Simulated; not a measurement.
# Charge state +1 of K_Zn in ZnS (F-43m)

One charge state (+1) of a substitutional impurity in ZnS (F-43m), run in a cell of 54 host atoms with 1 Zn taken out and 1 K put in.

Program: an electronic-structure code. Level of theory: plane-wave PAW DFT, r2SCAN; relaxation and single points of a defect supercell at fixed charge in a uniform background. Results are calculated unless marked as measured.

## (1) Set-up

The cell holds 54 atoms: 26 Zn, 27 S and 1 K. Its edges and angles: a = 11.435 Å, b = 11.435 Å, c = 11.435 Å, α = 60.0°, β = 60.0°, γ = 60.0°. It derives from ZnS (space group F-43m). Nearest the centre at fractional (0.667, 0.333, 0.667): K47 at 0.00 Å, S22 at 2.33 Å, S40 at 2.33 Å, S24 at 2.33 Å, S28 at 2.33 Å, Zn11 at 3.81 Å, Zn51 at 3.81 Å, Zn43 at 3.81 Å. The cell carries charge +1.

Screening for the image-charge correction: ε∞ = 6.09, ε0 = 9.21, computed on the host (DFPT, PBEsol, on the r2SCAN cell), and a cell off the functional's own equilibrium shifts the ionic part.

The cell's shortest repeat is 11.4 Å.

The total moment is held at 2 μB.

## (2) Relaxing the atoms, r2SCAN

Random displacements of about 0.05 Å break the site symmetry at the start, so that the relaxation can reach a distorted minimum if there is one. Forces are taken at one point at (¼, ¼, ¼). The cell holds 1 electron fewer than the neutral one, with a uniform background that keeps it neutral on the whole. The moment is locked at 2 μB to get this spin state; other moments, where tried, are runs of their own.

The input, qp1_M2.relax/input.yaml:

```yaml
crystal:
  lattice:
    - [0.0, 8.08548368, 8.08548368]
    - [8.08548368, 0.0, 8.08548368]
    - [8.08548368, 8.08548368, 0.0]
  atoms:
    - { symbol: Zn, position: [0.0, 0.0, 0.0] }
    - { symbol: S, position: [0.25, 0.25, 0.25] }
    - { symbol: Zn, position: [0.0, 0.0, 0.33333333] }
    - { symbol: S, position: [0.25, 0.25, 0.58333333] }
    - { symbol: Zn, position: [0.0, 0.0, 0.66666667] }
    - { symbol: S, position: [0.25, 0.25, 0.91666667] }
    - { symbol: Zn, position: [0.0, 0.33333333, 0.0] }
    - { symbol: S, position: [0.25, 0.58333333, 0.25] }
    - { symbol: Zn, position: [0.0, 0.33333333, 0.33333333] }
    - { symbol: S, position: [0.25, 0.58333333, 0.58333333] }
    - { symbol: Zn, position: [0.0, 0.33333333, 0.66666667] }
    - { symbol: S, position: [0.25, 0.58333333, 0.91666667] }
    - { symbol: Zn, position: [0.0, 0.66666667, 0.0] }
    - { symbol: S, position: [0.25, 0.91666667, 0.25] }
    - { symbol: Zn, position: [0.0, 0.66666667, 0.33333333] }
    - { symbol: S, position: [0.25, 0.91666667, 0.58333333] }
    - { symbol: Zn, position: [0.0, 0.66666667, 0.66666667] }
    - { symbol: S, position: [0.25, 0.91666667, 0.91666667] }
    - { symbol: Zn, position: [0.33333333, 0.0, 0.0] }
    - { symbol: S, position: [0.58333333, 0.25, 0.25] }
    - { symbol: Zn, position: [0.33333333, 0.0, 0.33333333] }
    - { symbol: S, position: [0.58333333, 0.25, 0.58333333] }
    - { symbol: Zn, position: [0.33333333, 0.0, 0.66666667] }
    - { symbol: S, position: [0.58333333, 0.25, 0.91666667] }
    - { symbol: Zn, position: [0.33333333, 0.33333333, 0.0] }
    - { symbol: S, position: [0.58333333, 0.58333333, 0.25] }
    - { symbol: Zn, position: [0.33333333, 0.33333333, 0.33333333] }
    - { symbol: S, position: [0.58333333, 0.58333333, 0.58333333] }
    - { symbol: Zn, position: [0.33333333, 0.33333333, 0.66666667] }
    - { symbol: S, position: [0.58333333, 0.58333333, 0.91666667] }
    - { symbol: Zn, position: [0.33333333, 0.66666667, 0.0] }
    - { symbol: S, position: [0.58333333, 0.91666667, 0.25] }
    - { symbol: Zn, position: [0.33333333, 0.66666667, 0.33333333] }
    - { symbol: S, position: [0.58333333, 0.91666667, 0.58333333] }
    - { symbol: Zn, position: [0.33333333, 0.66666667, 0.66666667] }
    - { symbol: S, position: [0.58333333, 0.91666667, 0.91666667] }
    - { symbol: Zn, position: [0.66666667, 0.0, 0.0] }
    - { symbol: S, position: [0.91666667, 0.25, 0.25] }
    - { symbol: Zn, position: [0.66666667, 0.0, 0.33333333] }
    - { symbol: S, position: [0.91666667, 0.25, 0.58333333] }
    - { symbol: Zn, position: [0.66666667, 0.0, 0.66666667] }
    - { symbol: S, position: [0.91666667, 0.25, 0.91666667] }
    - { symbol: Zn, position: [0.66666667, 0.33333333, 0.0] }
    - { symbol: S, position: [0.91666667, 0.58333333, 0.25] }
    - { symbol: Zn, position: [0.66666667, 0.33333333, 0.33333333] }
    - { symbol: S, position: [0.91666667, 0.58333333, 0.58333333] }
    - { symbol: K, position: [0.66666667, 0.33333333, 0.66666667] }
    - { symbol: S, position: [0.91666667, 0.58333333, 0.91666667] }
    - { symbol: Zn, position: [0.66666667, 0.66666667, 0.0] }
    - { symbol: S, position: [0.91666667, 0.91666667, 0.25] }
    - { symbol: Zn, position: [0.66666667, 0.66666667, 0.33333333] }
    - { symbol: S, position: [0.91666667, 0.91666667, 0.58333333] }
    - { symbol: Zn, position: [0.66666667, 0.66666667, 0.66666667] }
    - { symbol: S, position: [0.91666667, 0.91666667, 0.91666667] }
  host:
    repeats: [3, 3, 3]
    atoms:
      - { symbol: Zn, position: [0.0, 0.0, 0.0] }
      - { symbol: S, position: [0.75, 0.75, 0.75] }
total_charge: 1
basis:
  ecutwfc: 500
  xc_grid: 2
hamiltonian:
  xc: r2scan
  pseudopotentials: { kind: paw, paw: { folder: soft_1 } }
kpoints:
  mp_grid: { grid: [1, 1, 1], shift: [0.25, 0.25, 0.25] }
magnetization:
  spin_polarized: true
  initial_magnetization: 2
  spin_locking: { lock_magnetization: hard }
scf:
  occupations: { method: fixed }
  max_iter: 80
output:
  forces: true
  charged_corrections:
    epsilon: 6.09
    static_epsilon: 9.21
    defect_position: [0.666667, 0.333333, 0.666667]
relax:
  f_tol: 0.02
  max_steps: 80
  random_displacement: { amplitude: 0.05, seed: 3010 }
checkpoint:
  write: "../qp1_M2.relax.run"
  compress: false
  write_wavefunctions: true
  write_every: 100000
```

On the command line:

```bash
$ dft run input.yaml --threads 4 --pin off --max-ram 15073MiB --backend cpu --events-out ev --progress --plain --runs-dir out
```

Numbers of over 12 decimals in the logs are rounded to 6 here.

Log:

```text
[... repeated set-up lines and file paths are left out, and long positions are rounded to six places ...]
Warning: This run holds its total moment fixed (magnetization.spin_locking.lock_magnetization: hard) and mixes its density by anderson or broyden (scf.mixing.algorithm, typed or taken by auto). [...]
Engine: dft, aarch64-unknown-linux-gnu
Pseudopotentials: kind: paw
Pseudopotential: Zn, paw, valence charge 12, recommended cutoff 500 eV (meta_gga), soft_1/Zn.paw
Pseudopotential: S, paw, valence charge 6, recommended cutoff 500 eV (meta_gga), soft_1/S.paw
Pseudopotential: K, paw, valence charge 9, recommended cutoff 500 eV (meta_gga), soft_1/K.paw
Functional definition: r2SCAN
  parameter k0 = 0.174
  parameter k1 = 0.065
  parameter a1 = 4.9479
  exchange = r2scan_x(k0 = k0, k1 = k1, a1 = a1)
  correlation = r2scan_c
Crystal: 54 atoms, lattice volume = 1057.178 Å³
Basis set: ecut = 500 eV, 26813 PW (Γ), exchange–correlation on 180×180×180 points (8 copies of the dense FFT grid, shifted against one another)
Bands: 296, of which v1, the nominal top of the filled ones, is band 241 counted from 1 (240 counted from 0)
Symmetry: 1 space group operations
k-points: 1
Non-local potential: Zn, projectors of the file, l = 0: 2, l = 1: 2, l = 2: 3, l = 3: 1
Non-local potential: S, projectors of the file, l = 0: 2, l = 1: 2, l = 2: 1
Non-local potential: K, projectors of the file, l = 0: 3, l = 1: 2, l = 2: 2
PAW form: soft (Blöchl's): semilocal exchange-correlation on the pseudo side does not see the compensation charge
PAW frozen core: Zn, regenerated for the run's functional (the file was generated under x = pbe(κ = 0.804, μ = 0.219515), c = pbe(β = 0.066725))
PAW frozen core: S, regenerated for the run's functional (the file was generated under x = pbe(κ = 0.804, μ = 0.219515), c = pbe(β = 0.066725))
PAW frozen core: K, regenerated for the run's functional (the file was generated under x = pbe(κ = 0.804, μ = 0.219515), c = pbe(β = 0.066725))
PAW one-centre angular grid: Zn, 590 points (default); XC on 160 Gauss nodes
PAW one-centre angular grid: S, 302 points (default); XC on 160 Gauss nodes
PAW one-centre angular grid: K, 302 points (default); XC on 160 Gauss nodes
Initial density: superposition of atomic densities (chi_scale 0.1, normalization cell, long waves kept (reshape's long-wave potential 0.08 eV rms))
Starting moments: Σ|m| = 2 μB on 54 of 54 sites
Initial wavefunctions: pseudopotential atomic-orbital guess
Functional: x = r2scan, c = r2scan; τ floored in thin density (d = 2e-4 eV/Å³)
SCF iter   1: F=—  HF=-112522.651870 eV  |F-HF|=—  |Δ(HF+E_count)|=         —  Δρ=3.18e-2 (↑2.91e-2 ↓3.18e-2)  dr2=3.32e1  dr2_τ=1.65e-1  dr2_m=5.52e-2  M=2.000 μB ∫|m|=2.036 μB  β_m=1.20  ethr=3.10e-3  ⟨swp⟩=5.0  Hψ=2180  notcnv=0  defer=102
preconditioner: auto → Resta (q_TF=auto, 2.394 Å⁻¹)  ε∞=5.4  [insulator: Δε(μ)=0.347 eV  Ē_g=11.952 eV  n_scr=258 (ndim 8)  ℏωp=25.0 eV  f_vac=0.000  ε∞_Penn≈5.4]
spin=Collinear: Resta preconditioning applied to the charge; magnetization (m = ρ↑ − ρ↓) channel mixes plain (no charge-response kernel on spin).
SCF iter   2: F=—  HF=-112518.020508 eV  |F-HF|=—  |Δ(HF+E_count)|=    4.63e0  Δρ=1.74e-2 (↑1.74e-2 ↓1.67e-2)  dr2=1.37e1  dr2_τ=1.67e-2  dr2_m=3.38e-3  M=2.000 μB ∫|m|=2.225 μB  β_m=1.20  ethr=3.10e-3  ⟨swp⟩=2.0  Hψ=941  notcnv=0  defer=105  κ⁻¹=1.0e0(r=1)
SCF iter   3: F=—  HF=-112516.291281 eV  |F-HF|=—  |Δ(HF+E_count)|=    1.73e0  Δρ=7.68e-3 (↑5.62e-3 ↓7.68e-3)  dr2=1.84e0  dr2_τ=1.53e-2  dr2_m=8.48e-2  M=2.000 μB ∫|m|=2.427 μB  β_m=1.20  ethr=2.83e-3  ⟨swp⟩=3.0  Hψ=1316  notcnv=0  defer=105  κ⁻¹=7.2e-2(r=2)
SCF iter   4: F=—  HF=-112516.329774 eV  |F-HF|=—  |Δ(HF+E_count)|=   3.85e-2  Δρ=6.44e-3 (↑4.54e-3 ↓6.44e-3)  dr2=1.72e0  dr2_τ=6.37e-3  dr2_m=2.77e-2  M=2.000 μB ∫|m|=2.360 μB  β_m=1.20  ethr=3.82e-4  ⟨swp⟩=2.5  Hψ=1059  notcnv=0  defer=106  κ⁻¹=7.8e-3(r=3)
SCF iter   5: F=—  HF=-112516.274207 eV  |F-HF|=—  |Δ(HF+E_count)|=   5.56e-2  Δρ=4.27e-3 (↑3.48e-3 ↓4.27e-3)  dr2=7.64e-1  dr2_τ=5.49e-3  dr2_m=4.07e-2  M=2.000 μB ∫|m|=2.292 μB  β_m=1.20  ethr=3.57e-4  ⟨swp⟩=2.5  Hψ=981  notcnv=0  defer=106  κ⁻¹=6.2e-3(r=4)
SCF iter   6: F=—  HF=-112516.338477 eV  |F-HF|=—  |Δ(HF+E_count)|=   6.43e-2  Δρ=4.19e-3 (↑1.44e-3 ↓4.19e-3)  dr2=7.37e-1  dr2_τ=5.11e-3  dr2_m=3.93e-2  M=2.000 μB ∫|m|=2.305 μB  β_m=1.20  ethr=1.59e-4  ⟨swp⟩=2.0  Hψ=1024  notcnv=0  defer=106  κ⁻¹=3.0e-3(r=5)
SCF iter   7: F=—  HF=-112516.320300 eV  |F-HF|=—  |Δ(HF+E_count)|=   1.82e-2  Δρ=1.28e-3 (↑1.16e-3 ↓1.28e-3)  dr2=5.10e-2  dr2_τ=3.39e-4  dr2_m=1.09e-3  M=2.000 μB ∫|m|=2.270 μB  β_m=1.20  ethr=1.53e-4  ⟨swp⟩=2.0  Hψ=819  notcnv=0  defer=106  κ⁻¹=1.6e-3(r=6)
SCF iter   8: F=—  HF=-112516.326680 eV  |F-HF|=—  |Δ(HF+E_count)|=   6.38e-3  Δρ=8.92e-4 (↑6.55e-4 ↓8.92e-4)  dr2=2.70e-2  dr2_τ=1.49e-4  dr2_m=1.02e-3  M=2.000 μB ∫|m|=2.270 μB  β_m=1.20  ethr=1.06e-5  ⟨swp⟩=2.0  Hψ=979  notcnv=0  defer=106  κ⁻¹=4.9e-4(r=7)
SCF iter   9: F=—  HF=-112516.325895 eV  |F-HF|=—  |Δ(HF+E_count)|=   7.86e-4  Δρ=3.88e-4 (↑3.29e-4 ↓3.88e-4)  dr2=4.79e-3  dr2_τ=2.77e-5  dr2_m=1.35e-4  M=2.000 μB ∫|m|=2.271 μB  β_m=1.20  ethr=5.60e-6  ⟨swp⟩=2.0  Hψ=923  notcnv=0  defer=106  κ⁻¹=1.1e-4(r=8)
SCF iter  10: F=—  HF=-112516.326856 eV  |F-HF|=—  |Δ(HF+E_count)|=   9.61e-4  Δρ=3.19e-4 (↑2.40e-4 ↓3.19e-4)  dr2=4.45e-3  dr2_τ=1.84e-5  dr2_m=9.67e-5  M=2.000 μB ∫|m|=2.271 μB  β_m=1.20  ethr=9.93e-7  ⟨swp⟩=2.0  Hψ=1016  notcnv=0  defer=105  κ⁻¹=1.7e-5(r=8)
SCF iter  11: F=—  HF=-112516.327197 eV  |F-HF|=—  |Δ(HF+E_count)|=   3.41e-4  Δρ=2.50e-4 (↑1.30e-4 ↓2.50e-4)  dr2=1.32e-3  dr2_τ=2.28e-5  dr2_m=1.93e-4  M=2.000 μB ∫|m|=2.271 μB  β_m=1.20  ethr=9.23e-7  ⟨swp⟩=2.0  Hψ=979  notcnv=0  defer=106  κ⁻¹=5.0e-5(r=8)
SCF iter  12: F=—  HF=-112516.327568 eV  |F-HF|=—  |Δ(HF+E_count)|=   3.72e-4  Δρ=2.36e-4 (↑8.57e-5 ↓2.36e-4)  dr2=1.66e-3  dr2_τ=1.36e-5  dr2_m=1.19e-4  M=2.000 μB ∫|m|=2.271 μB  β_m=1.20  ethr=2.74e-7  ⟨swp⟩=2.0  Hψ=973  notcnv=0  defer=106  κ⁻¹=2.2e-5(r=8)
SCF iter  13: F=—  HF=-112516.327540 eV  |F-HF|=—  |Δ(HF+E_count)|=   2.83e-5  Δρ=1.39e-4 (↑7.94e-5 ↓1.39e-4)  dr2=5.93e-4  dr2_τ=4.63e-6  dr2_m=3.40e-5  M=2.000 μB ∫|m|=2.270 μB  β_m=1.20  ethr=2.74e-7  ⟨swp⟩=2.0  Hψ=975  notcnv=0  defer=106  κ⁻¹=4.7e-5(r=8)
SCF iter  14: F=—  HF=-112516.327679 eV  |F-HF|=—  |Δ(HF+E_count)|=   1.39e-4  Δρ=7.18e-5 (↑5.18e-5 ↓7.18e-5)  dr2=1.75e-4  dr2_τ=1.07e-6  dr2_m=6.23e-6  M=2.000 μB ∫|m|=2.271 μB  β_m=1.20  ethr=1.23e-7  ⟨swp⟩=2.0  Hψ=974  notcnv=0  defer=106  κ⁻¹=1.5e-5(r=8)
[...]
SCF iter   6: F=—  HF=-112520.940100 eV  |F-HF|=—  |Δ(HF+E_count)|=   7.41e-7  Δρ=6.65e-6 (↑6.28e-6 ↓6.65e-6)  dr2=2.50e-6  dr2_τ=1.11e-8  dr2_m=2.20e-8  M=2.000 μB ∫|m|=2.269 μB  β_m=1.20  ethr=9.57e-10  ⟨swp⟩=2.0  Hψ=970  notcnv=0  defer=97  κ⁻¹=4.7e-4(r=5)
SCF iter   7: F=—  HF=-112520.940100 eV  |F-HF|=—  |Δ(HF+E_count)|=   2.26e-7  Δρ=3.77e-6 (↑3.76e-6 ↓3.77e-6)  dr2=7.10e-7  dr2_τ=5.62e-9  dr2_m=2.11e-8  M=2.000 μB ∫|m|=2.269 μB  β_m=1.20  ethr=5.18e-10  ⟨swp⟩=2.0  Hψ=972  notcnv=0  defer=97  κ⁻¹=1.6e-4(r=6)
SCF iter   8: F=—  HF=-112520.940100 eV  |F-HF|=—  |Δ(HF+E_count)|=   1.20e-7  Δρ=2.44e-6 (↑1.66e-6 ↓2.44e-6)  dr2=2.28e-7  dr2_τ=1.32e-9  dr2_m=7.52e-9  M=2.000 μB ∫|m|=2.269 μB  β_m=1.20  ethr=1.47e-10  ⟨swp⟩=2.0  Hψ=977  notcnv=0  defer=97  κ⁻¹=4.9e-5(r=7)
SCF iter   9: F=—  HF=-112520.940100 eV  |F-HF|=—  |Δ(HF+E_count)|=   3.43e-9  Δρ=1.32e-6 (↑1.20e-6 ↓1.32e-6)  dr2=6.10e-8  dr2_τ=3.98e-10  dr2_m=1.19e-9  M=2.000 μB ∫|m|=2.269 μB  β_m=1.20  ethr=2.07e-11  ⟨swp⟩=4.0  Hψ=2040  notcnv=0  κ⁻¹=1.3e-5(r=8)
SCF iter  10: F=—  HF=-112520.940100 eV  |F-HF|=—  |Δ(HF+E_count)|=   1.50e-8  Δρ=9.80e-7 (↑5.66e-7 ↓9.80e-7)  dr2=2.99e-8  dr2_τ=2.99e-10  dr2_m=1.79e-9  M=2.000 μB ∫|m|=2.269 μB  β_m=1.20  ethr=1.27e-11  ⟨swp⟩=4.0  Hψ=1643  notcnv=0  κ⁻¹=3.9e-5(r=8)
SCF iter  11: F=-112520.940100 eV  HF=-112520.940100 eV  |F-HF|=3.78e-10  |Δ(HF+E_count)|=   3.90e-9  Δρ=3.42e-7 (↑2.88e-7 ↓3.42e-7)  dr2=4.60e-9  dr2_τ=3.40e-11  dr2_m=1.42e-10  M=2.000 μB ∫|m|=2.269 μB  ethr=6.21e-12  ⟨swp⟩=3.0  Hψ=1560  notcnv=0
SCF 11 converged in 11 iterations: F = -112520.940100 eV  dr2 = 4.60e-9
relax step  11: F+E_penalty+E_count = -112520.94010030 eV  Δ(F+E_penalty+E_count) = -3.333e-4 eV  max|allowed force component| = 4.852e-3 eV/Å  Δτ_max = 0.0074 Å  (11 SCF iters, accepted)
NSCF: frozen V_eff on 1 k-points
the band table was solved once a step of the walk had ended and its energy, with any forces and stress, was formed, with the checks that follow a solve (2613 applications of the Hamiltonian). They found nothing against the state; [...]
iter 1 solved again at ethr=1.00e-12 eV; its pass at ethr=3.10e-3 eV (dr2=4.64e-9 eV) is discarded
SCF iter   1: F=—  HF=-112520.940100 eV  |F-HF|=—  |Δ(HF+E_count)|=         —  Δρ=3.42e-7 (↑2.87e-7 ↓3.42e-7)  dr2=4.60e-9  dr2_τ=3.40e-11  dr2_m=1.42e-10  M=2.000 μB ∫|m|=2.269 μB  β_m=1.20  ethr=1.00e-12  ⟨swp⟩=2.0  Hψ=2130  notcnv=0
SCF iter   2: F=-112520.940100 eV  HF=-112520.940100 eV  |F-HF|=1.89e-10  |Δ(HF+E_count)|=  6.11e-10  Δρ=2.42e-7 (↑2.22e-7 ↓2.42e-7)  dr2=3.13e-9  dr2_τ=1.12e-11  dr2_m=1.11e-11  M=2.000 μB ∫|m|=2.269 μB  ethr=1.00e-12  ⟨swp⟩=2.0  Hψ=1081  notcnv=0
SCF 12 converged in 2 iterations: F = -112520.940100 eV  dr2 = 3.13e-9
NSCF: frozen V_eff on 1 k-points
the band table was solved once a step of the walk had ended and its energy, with any forces and stress, was formed, with the checks that follow a solve (1816 applications of the Hamiltonian). They found nothing against the state; [...]
SCF converged after 2 iterations
Stability not checked: this state was not tested for a lower state beside it, because the mixer in use, unlike msr1, does not test its closes by its own steps (another_mixer; see scf.mixing.algorithm and scf.lower_state_search)
Magnetization: 2.0000 μB (242.0000 up, 240.0000 down)
Absolute magnetization: 2.2771 μB (∫|ρ↑−ρ↓|, with the PAW one-centre terms)
Spin contamination: 0.0066 ħ² per cell (⟨S²⟩ above its minimum at these occupations)
Per-site moments (μB) at R_I (Å): [(0.00115843, 0.962361), (0.116672, 0.962614), (0.000916391, 0.962152), [... 51 left out ...]
Free energy (F): -112520.940100 eV
Harris-Foulkes:  -112520.940100 eV  (|F-HF|=1.89e-10)
Internal energy: -112520.940100 eV  (E = F + TS)
E sigma→0 (E₀):  -112520.940100 eV
Fermi energy:    5.589427 (↑ 5.589427, ↓ 5.469747) eV
--- Per-component energies (eV) ---
  E_band       = -112.807539
  E_kinetic    = 6913.158081
  E_local      = -59966.581212  (includes V_loc(G=0)·N_el)
  E_nonlocal   = 22418.984690
  E_hartree    = 22943.286240
  E_xc         = -4216.444266
  E_vxc        = -3921.800345  (∫ρ·V_xc dr)
  E_paw        = -67267.935166  (= ΣΔE_a)
  E_vpaw       = -11635.255571  (= ΣTr[D̂ρ^β])
  E_aug_tail   = 0.001860  (compensation charges beyond the density's cutoff)
  E_vtau       = 192.112749  (kinetic-family band-sum trace: ∫τ·v_τ [+ j·A + Jᵃ·Aᵃ] dr)
  E_ewald      = -33337.502403
  E_core_change = -7.907925  (= ΣΔE_core)
  E_smearing   = -0.000000  (= −TS)
  E_closure    = -0.000000  (closes the sum)
  E_deformation_potential = 12.069914  (in the stress; not in F)
  Σ components = -112520.940100   (vs F -112520.940100, Δ=0.00e0)
--- Forces (eV/Å), atoms counted from 1 ---
  atom   1  Zn     0.00111028     0.00067497     0.00134637
  atom   2  S     -0.00089335     0.00012587    -0.00093934
  [... 8 atoms left out ...]
  atom  11  Zn     0.00290517    -0.00242211    -0.00048724
  [... 10 atoms left out ...]
  atom  22  S      0.00266581     0.00400126     0.00341785
  [... 1 atom left out ...]
  atom  24  S      0.00120519     0.00288707     0.00046659
  atom  25  Zn     0.00267109    -0.00469987     0.00070701
  [... 2 atoms left out ...]
  atom  28  S      0.00016702     0.00323102    -0.00062244
  [... 6 atoms left out ...]
  atom  35  Zn     0.00140556     0.00061041    -0.00101507
  [... 4 atoms left out ...]
  atom  40  S      0.00088106     0.00137140     0.00089318
  [... 2 atoms left out ...]
  atom  43  Zn    -0.00033937    -0.00362925     0.00429882
  [... 3 atoms left out ...]
  atom  47  K      0.00039481    -0.00078508     0.00087759
  [... 5 atoms left out ...]
  atom  53  Zn    -0.00167237     0.00016790    -0.00192993
  [... 1 atom left out ...]
  max |Σ_I F_I| component: 1.44e-3 eV/Å
--- Charged-cell corrections in eV (Makov–Payne, q = +1.000 e, ε = 9.210) ---
  F (periodic)     = -112520.940100  (uncorrected; the corrections below are reported, never added to it)
  E_corr1          = +0.221642  (monopole, q²α_M/2εL)
  F Makov-Payne    = -112520.718458  (F + E_corr1; no measured alignment; for a localised charge, not one spread in a band: unchecked)
  no potential alignment in this run, which stands beside a crystal: run the host's input off dft write-host-input, and read the two finished runs by dft place-levels (neither reads a slab, a wire or a sheet, whose cell leaves a vacuum)
--- Band table (eV) ---
  k-point 0 ↑: bands = ["-24.1969", "-8.1328", "-7.8670", "-7.8654", [... 288 left out ...] "12.9117", "12.9124", "13.0783", "13.0784"]
  k-point 0 ↓: bands = ["-24.1612", "-8.0382", "-7.6652", "-7.6515", [... 288 left out ...] "12.9315", "12.9322", "13.1151", "13.1154"]
--- Relaxed structure (11 steps of the walk, 11 accepted, 0 SCFs on fresh bases) ---
  F+E_penalty+E_count = -112520.94010030 eV   max|allowed force component| = 4.852e-3 eV/Å
  atoms:
    - { symbol: Zn, position: [-0.001789, -0.001742, -0.001664] }
    - { symbol: S, position: [0.251298, 0.249640, 0.251386] }
    [... 8 atoms left out ...]
    - { symbol: Zn, position: [0.016487, 0.329797, 0.662289] }
    [... 10 atoms left out ...]
    - { symbol: S, position: [0.590148, 0.257883, 0.590289] }
    [... 1 atom left out ...]
    - { symbol: S, position: [0.558612, 0.226171, 0.980172] }
    - { symbol: Zn, position: [0.321641, 0.333340, 0.001909] }
    [... 2 atoms left out ...]
    - { symbol: S, position: [0.558337, 0.648324, 0.558500] }
    [... 6 atoms left out ...]
    - { symbol: Zn, position: [0.321463, 0.669526, 0.665837] }
    [... 4 atoms left out ...]
    - { symbol: S, position: [0.980160, 0.226143, 0.558694] }
    [... 2 atoms left out ...]
    - { symbol: Zn, position: [0.662157, 0.329759, 0.016626] }
    [... 3 atoms left out ...]
    - { symbol: K, position: [0.695413, 0.363546, 0.695443] }
    [... 5 atoms left out ...]
    - { symbol: Zn, position: [0.662146, 0.684291, 0.662298] }
    [... 1 atom left out ...]
```

Wall time 16 min (4 threads of Arm Neoverse V1, shared host); peak memory 4.9 GiB.

Step by step:

| step | energy less that of the first step (eV) | largest force component (eV/Å) |
| --- | --- | --- |
| 1 | 0.0000 | 3.7529 |
| 2 | -2.8063 | 1.9674 |
| 3 | -4.1555 | 0.6009 |
| 4 | -4.4553 | 0.1111 |
| 5 | -4.4958 | 0.1259 |
| 6 | -4.5523 | 0.1006 |
| 7 | -4.5962 | 0.0656 |
| 8 | -4.6087 | 0.0467 |
| 9 | -4.6101 | 0.0467 |
| 10 | -4.6121 | 0.0224 |
| 11 | -4.6124 | 0.0049 |

The atoms that moved most (Å, from the sites as typed, ahead of the random displacement, the mean shift of all atoms taken out):

| atom | dx | dy | dz | length |
| --- | --- | --- | --- | --- |
| K47 | 0.469 | 0.465 | 0.470 | 0.810 |
| S28 | 0.317 | -0.403 | 0.316 | 0.602 |
| S40 | -0.400 | 0.315 | 0.313 | 0.598 |
| S24 | 0.313 | 0.314 | -0.400 | 0.597 |
| S22 | 0.112 | 0.112 | 0.112 | 0.194 |
| Zn53 | 0.099 | -0.071 | 0.099 | 0.157 |
| Zn43 | 0.097 | 0.098 | -0.073 | 0.156 |
| Zn11 | -0.072 | 0.098 | 0.098 | 0.156 |

The largest force component ends at 0.0049 eV/Å, within the tolerance of 0.02 eV/Å. The energy fell by 4.61 eV, counted from the randomly displaced start.

Neighbours of K47 at the end:

| atom | distance (Å) |
| --- | --- |
| S28 | 2.786 |
| S24 | 2.786 |
| S40 | 2.787 |
| S22 | 2.951 |
| Zn53 | 3.331 |
| Zn11 | 3.333 |
| Zn43 | 3.334 |
| S46 | 3.698 |
| S30 | 3.698 |
| S42 | 3.701 |

(Part 1 of 2 ends here.)

[Logs are printed without paths, hosts, clocks, repeated set-up lines and the standing remarks that a program may print on its own settings, such as how far it seeks lower states.]

[Hosts, paths, dates, database ids (printed as entryN), source tags and the programs' standing remarks are cut or masked in the printed files.]

[A defect's name tells the site on which it was built; relaxed atoms can leave that site.]

[For some hosts the program warned that the k-mesh of the response run may be too coarse for force constants and the static dielectric constant; such warnings are not shown here.]
